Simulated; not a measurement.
The system is GdSi2Ni2, space group I4/mmm.

```
Gd Si Ni
1.0
    -1.98452    1.98452    4.76532
     3.96904   -3.96904    9.53064
     1.98452    1.98452   -4.76532
Gd Si Ni
2 4 4
Direct
  0.00000 0.00000 0.00000
  0.00000 0.50000 0.00000
  0.62876 0.31438 0.00000
  0.62876 0.81438 0.00000
  0.37124 0.18562 0.00000
  0.37124 0.68562 0.00000
  0.25000 0.37500 0.50000
  0.25000 0.87500 0.50000
  0.75000 0.12500 0.50000
  0.75000 0.62500 0.50000
```

Computed with an electronic-structure code: PBE with U = 6 eV on Gd f; plane-wave spin-polarised DFT, collinear, PAW, self-consistent single point; PAW set soft_1. Settings: cutoff 420 eV, 12×6×12 k-mesh, Fermi-Dirac occupations, smearing width 0.05 eV, search for lower states off, initial order antiferro q=(0,1/2,0) +--++-, supercell matrix ([1, 0, 0], [0, 2, 0], [0, 0, 1]), start orbitals atoms, PAW set soft 1, starting moments 7 -7 0 0 0 0 -1 1 1 -1 μB. Functional: PBE with U = 6 eV on Gd f. The cell is a computed entry of a database, at its computed volume; whether it is the phase that this substance takes at low temperature was not checked, so the results belong to this structure alone. The program's own search for lower states was off in the run that this rests on. The 4f shell is half filled, so it carries no orbital moment to first order.

Question: Give the site moment at this level of theory.

By Hund's rule a half-filled 4f shell holds seven parallel spins, so Gd carries about 7 μB. Opposed moments of equal size cancel, so the cell has no net moment. Symmetry leaves 3 kinds of site among the 10 atoms, and equivalent atoms carry values of equal size. Of the site moment by atom, the largest in size is -7.08 μB, on Gd2.

Site moment by atom:

```tsv
atom	site moment (μB)
Gd1	7.08
Gd2	-7.08
Si3	0.00
Si4	0.00
Si5	0.00
Si6	0.00
Ni7	-0.01
Ni8	0.01
Ni9	0.01
Ni10	-0.01
```

The run (SCF, PBE+U, spin-polarised, GdSi2Ni2, 10 atoms, k-mesh 12×6×12, cutoff 420 eV) took 4.1 min on 4 threads of Arm Neoverse V2, shared host.

[Logs and program files are shortened in this print: banners, set-up blocks, solver, clock and traceback lines can be left out without a mark of their own.]

[Logs are printed without paths, hosts, clocks, repeated set-up lines and the standing remarks that a program may print on its own settings, such as how far it seeks lower states.]

[Hosts, paths, dates, database ids (printed as entryN), source tags and the programs' standing remarks are cut or masked in the printed files.]

[Where a cell is said to come from a database of computed structures, the database is the Materials Project.]
